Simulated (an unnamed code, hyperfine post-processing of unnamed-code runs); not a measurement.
# Where the muon stops in MgF2, part 2 of 2

Aim: the sites at which an implanted muon comes to rest in MgF2, and what a muon-spin experiment would see there. The muon is a hydrogen atom in the runs.

unnamed code; PBE.

So far. Step 2 (Start at (0.047, 0.848, 0.764), cell charge +1): With ¹⁹F at 1.17 Å, ¹⁹F at 1.17 Å, ¹⁹F at 2.37 Å, ¹⁹F at 2.37 Å, ¹⁹F at 2.37 Å and ¹⁹F at 2.37 Å as the nearest spin-1/2 nuclei, the zero-field signal is simulated from their dipoles alone. Step 3 (Start at (0.047, 0.848, 0.764), neutral cell): Nearest to the muon at the end: F 1.95 Å, F 1.95 Å, F 2.26 Å, F 2.26 Å, F 2.26 Å, F 2.27 Å. The cell keeps 1.00 μB; muon coupling A_iso 4507 MHz.

In doubt: warnings of the run leave room for a lower electronic state (step 5), so energies may not be the lowest and differences between runs may mislead.

## Step 5: Start at (0.750, 0.000, 1.000), neutral cell

Level of this step: DFT, PBE, plane-wave PAW, PAW set soft_2, collinear spin, scalar-relativistic (unnamed code).

The electron is added to the relaxed positive state, to see whether it binds there.

The input, input.yaml:

```yaml
crystal:
  lattice:
    - [0.0, 0.0, 6.104]
    - [-4.625, -4.625, -3.052]
    - [4.625, -4.625, 3.052]
  atoms:
    - { symbol: Mg, position: [-0.0012994133, 0.0, 0.5025988266] }
    - { symbol: Mg, position: [0.5012994133, 0.0, 0.4974011734] }
    - { symbol: Mg, position: [-0.0015602786, 0.4968794429, 0.0] }
    - { symbol: Mg, position: [0.5015602786, 0.5031205571, 0.0] }
    - { symbol: Mg, position: [0.0, 0.5, 0.5] }
    - { symbol: Mg, position: [0.5, 0.5, 0.5] }
    - { symbol: Mg, position: [0.0383257064, 0.0, 0.0] }
    - { symbol: Mg, position: [0.4616742936, 0.0, 0.0] }
    - { symbol: F, position: [0.8363634183, 0.0, 0.8272731634] }
    - { symbol: F, position: [0.3536591792, 0.0, 0.7926816416] }
    - { symbol: F, position: [0.847545859, 0.4965385445, 0.3014468265] }
    - { symbol: F, position: [0.3510073145, 0.5034614555, 0.3014468265] }
    - { symbol: F, position: [0.6531278251, 0.8062556501, 0.5] }
    - { symbol: F, position: [0.1531278251, 0.8062556501, 0.5] }
    - { symbol: F, position: [0.6454424745, 0.2966126622, 0.0] }
    - { symbol: F, position: [0.1511701877, 0.2966126622, 0.0] }
    - { symbol: F, position: [0.1463408208, 0.0, 0.2073183584] }
    - { symbol: F, position: [0.6636365817, 0.0, 0.1727268366] }
    - { symbol: F, position: [0.1489926855, 0.4965385445, 0.6985531735] }
    - { symbol: F, position: [0.652454141, 0.5034614555, 0.6985531735] }
    - { symbol: F, position: [0.8468721749, 0.1937443499, 0.5] }
    - { symbol: F, position: [0.3468721749, 0.1937443499, 0.5] }
    - { symbol: F, position: [0.8545575255, 0.7033873378, 0.0] }
    - { symbol: F, position: [0.3488298123, 0.7033873378, 0.0] }
    - { symbol: H, position: [0.75, 0.0, 1.0], spin: 0.8 }
magnetization:
  spin_polarized: true
kpoints:
  mp_grid: { grid: [2, 2, 2] }
scf:
  lower_state_search: "off"
  occupations: { method: fermi_dirac, width: 0.02 }
hamiltonian:
  xc: pbe
output:
  efg: { contact_densities: true, quadrupole_moments_barn: { Mg: 0.1994 } }
  forces: true
# [... lines on directions and stored grids left out ...]
relax:
  f_tol: 0.03
  max_steps: 35
```

Command:

```
> dft run input.yaml --threads 2 --pin off --max-ram 5120MiB --backend cpu --events-out ev --progress --plain --runs-dir out
```

Numbers of over 12 decimals in the logs are rounded to 6 here.

The log of the run:

```text
[...]
Crystal: 25 atoms, lattice volume = 261.137 Å³
Basis set: ecut = 420 eV, 5095 PW (Γ), exchange–correlation on 90×100×100 points (8 copies of the dense FFT grid, shifted against one another)
Bands: 122, of which v1, the nominal top of the filled ones, is band 97 counted from 1 (96 counted from 0)
Symmetry: 8 space group operations
[...]
k-points: 5 of 8
[...]
Starting moments: Σ|m| = 0.8 μB on 1 of 25 sites
[...]
SCF iter   1: F=—  HF=-28382.158940 eV  |F-HF|=—  |Δ(HF+E_count)|=         —  Δρ=5.84e-2 (↑5.84e-2 ↓5.70e-2)  dr2=2.41e1  dr2_m=2.40e-1  M=0.014 μB ∫|m|=0.199 μB  β_m=0.30  ethr=3.10e-3  ⟨swp⟩=6.0  Hψ=4805  notcnv=0  defer=30
[...]
spin=Collinear: Kerker preconditioning applied to the charge; magnetization (m = ρ↑ − ρ↓) channel mixes plain (no charge-response kernel on spin).
[...]
- { symbol: Mg, position: [0.504424, 0.508848, 0.0] }
    - { symbol: Mg, position: [2.5745659653124336e-19, 0.5, 0.5] }
    - { symbol: Mg, position: [0.500000, 0.5, 0.5] }
    - { symbol: Mg, position: [0.018982, 3.4225625336839907e-19, -2.0676028456912775e-19] }
    - { symbol: Mg, position: [0.481018, 3.4225625336839864e-19, -2.067602845691278e-19] }
    - { symbol: F, position: [0.866545, 0.0, 0.766910] }
    - { symbol: F, position: [0.347773, 0.0, 0.804455] }
    - { symbol: F, position: [0.848991, 0.499720, 0.301738] }
    - { symbol: F, position: [0.349271, 0.500280, 0.301738] }
    - { symbol: F, position: [0.650403, 0.800805, 0.5] }
    - { symbol: F, position: [0.150403, 0.800805, 0.5] }
    - { symbol: F, position: [0.644484, 0.302037, 0.0] }
    - { symbol: F, position: [0.157554, 0.302037, 0.0] }
[...]
- { symbol: F, position: [0.849597, 0.199195, 0.500000] }
    - { symbol: F, position: [0.349597, 0.199195, 0.500000] }
    - { symbol: F, position: [0.855516, 0.697963, 0.0] }
    - { symbol: F, position: [0.342446, 0.697963, 0.0] }
    - { symbol: H, position: [0.75, 0.0, 1.0] }
[key lines of the parts left out:]
SCF converged after 11 iterations
Magnetization: 0.0000 μB (96.5000 up, 96.5000 down)
Free energy (F): -28374.138158 eV
Fermi energy:    7.459693 eV
```

Run time: 2.3 min. Hardware: 2 threads of Arm Neoverse V2, shared host; peak memory 0.79 GiB.

Step by step:

```
step  energy less that of the first step (eV)  largest force component (eV/Å)
   1                                   0.0000                          0.6217
   2                                  -0.0292                          0.4602
   3                                  -0.0933                          0.7404
   4                                  -0.6762                          1.1541
   5                                  -1.1249                          0.6136
   6                                  -1.1634                          0.1866
   7                                  -1.1676                          0.0492
   8                                  -1.1675                          0.0514
   9                                  -1.1681                          0.0007
```

Relaxation step 8 was tried and not accepted.

Forces are held to the 8 operations that the run works with; a distortion that breaks them can't arise in this run.

The atoms that moved most (Å):

```
atom      dx      dy      dz  length
  F9  -0.279   0.279   0.000   0.395
 F18   0.279  -0.279   0.000   0.395
 Mg2   0.088  -0.088   0.000   0.125
 Mg1  -0.088   0.088   0.000   0.125
 Mg7   0.000   0.000  -0.118   0.118
 Mg8   0.000   0.000   0.118   0.118
 F10   0.054  -0.054   0.000   0.077
 F17  -0.054   0.054   0.000   0.077
```

Final coordinates:

```xyz
25
Lattice="0.0000 0.0000 6.1040 -4.6250 -4.6250 -3.0520 4.6250 -4.6250 3.0520" Properties=species:S:1:pos:R:3 pbc="T T T"
Mg    2.2363   -2.2363    1.5260
Mg    2.3887   -2.3887    4.5780
Mg   -2.2716   -2.2716   -1.5260
Mg   -2.3534   -2.3534    1.5260
Mg    0.0000   -4.6250    0.0000
Mg    0.0000   -4.6250    3.0520
Mg    0.0000    0.0000    0.1159
Mg    0.0000    0.0000    2.9361
F     3.5470   -3.5470    7.6300
F     3.7206   -3.7206    4.5780
F    -0.9157   -3.7067    4.5780
F    -0.9183   -3.7093    1.5260
F    -1.3912   -6.0162    3.0520
F    -1.3912   -6.0162    0.0000
F    -1.3969   -1.3969    3.0121
F    -1.3969   -1.3969    0.0399
F     0.9044   -0.9044    1.5260
F     1.0780   -1.0780    4.5780
F     0.9183   -5.5407    1.5260
F     0.9157   -5.5433    4.5780
F     1.3912   -3.2338    6.1040
F     1.3912   -3.2338    3.0520
F    -3.2281   -3.2281    3.0919
F    -3.2281   -3.2281   -0.0399
H     4.6250   -4.6250    7.6300
```

Nearest to the muon at the end: F 1.52 Å, F 1.52 Å, Mg 1.64 Å, Mg 1.64 Å, F 2.52 Å, F 2.52 Å. The cell's moment is 0.00 μB: the start moment was lost and the run ended unpolarised, so it gives no muonium coupling; whether a polarised solution lies lower at this site wasn't tested.

## Step 6: The sites together

```
start  cell charge  energy above the lowest of this charge (eV)  nearest atoms (Å)  A_iso (MHz)  Δ (μs⁻¹)
    1           +1                                         0.00     F 1.17, F 1.17            -     1.443
    1            0                                         0.00     F 1.95, F 1.95         4507         -
    2           +1                                         1.94     F 1.13, F 1.13            -     1.590
    2            0                                         2.81     F 1.52, F 1.52            -         -
```

## Step 7: Summary of results

| Quantity | Value |
| --- | --- |
| lowest site found, positive muon | F 1.17, F 1.17 Å; Δ 1.443 μs⁻¹ |
| lowest site found, muonium | F 1.95, F 1.95 Å; A_iso 4507 MHz |

**Reading.** The positive muon sits between two fluorines, the F–μ–F state. The lowest neutral state keeps 101 % of free muonium's measured coupling (4463 MHz, which PBE overshoots by a few per cent), a compact atom in a cage. In zero field the polarisation of the positive muon would oscillate slowly, by dipolar coupling to the two nearest spins. Free of nuclear spins, muonium would precess near 14 MHz per mT in a weak transverse field; couplings to neighbouring nuclei split and damp that line. Only a few starting points were tried, so a lower site may exist. The muon is held at rest: its zero-point motion, several tenths of an eV, can reorder sites and changes contact couplings. A charged cell sits in a uniform background, and the muon's images lie only 6.1 Å apart, which can shift site energies by tenths of an eV. Semilocal functionals tend to spread the electron of a neutral centre too far.

[Logs are printed without paths, hosts, clocks, repeated set-up lines and the standing remarks that a program may print on its own settings, such as how far it seeks lower states.]

[Hosts, paths, dates, database ids (printed as entryN), source tags and the programs' standing remarks are cut or masked in the printed files.]
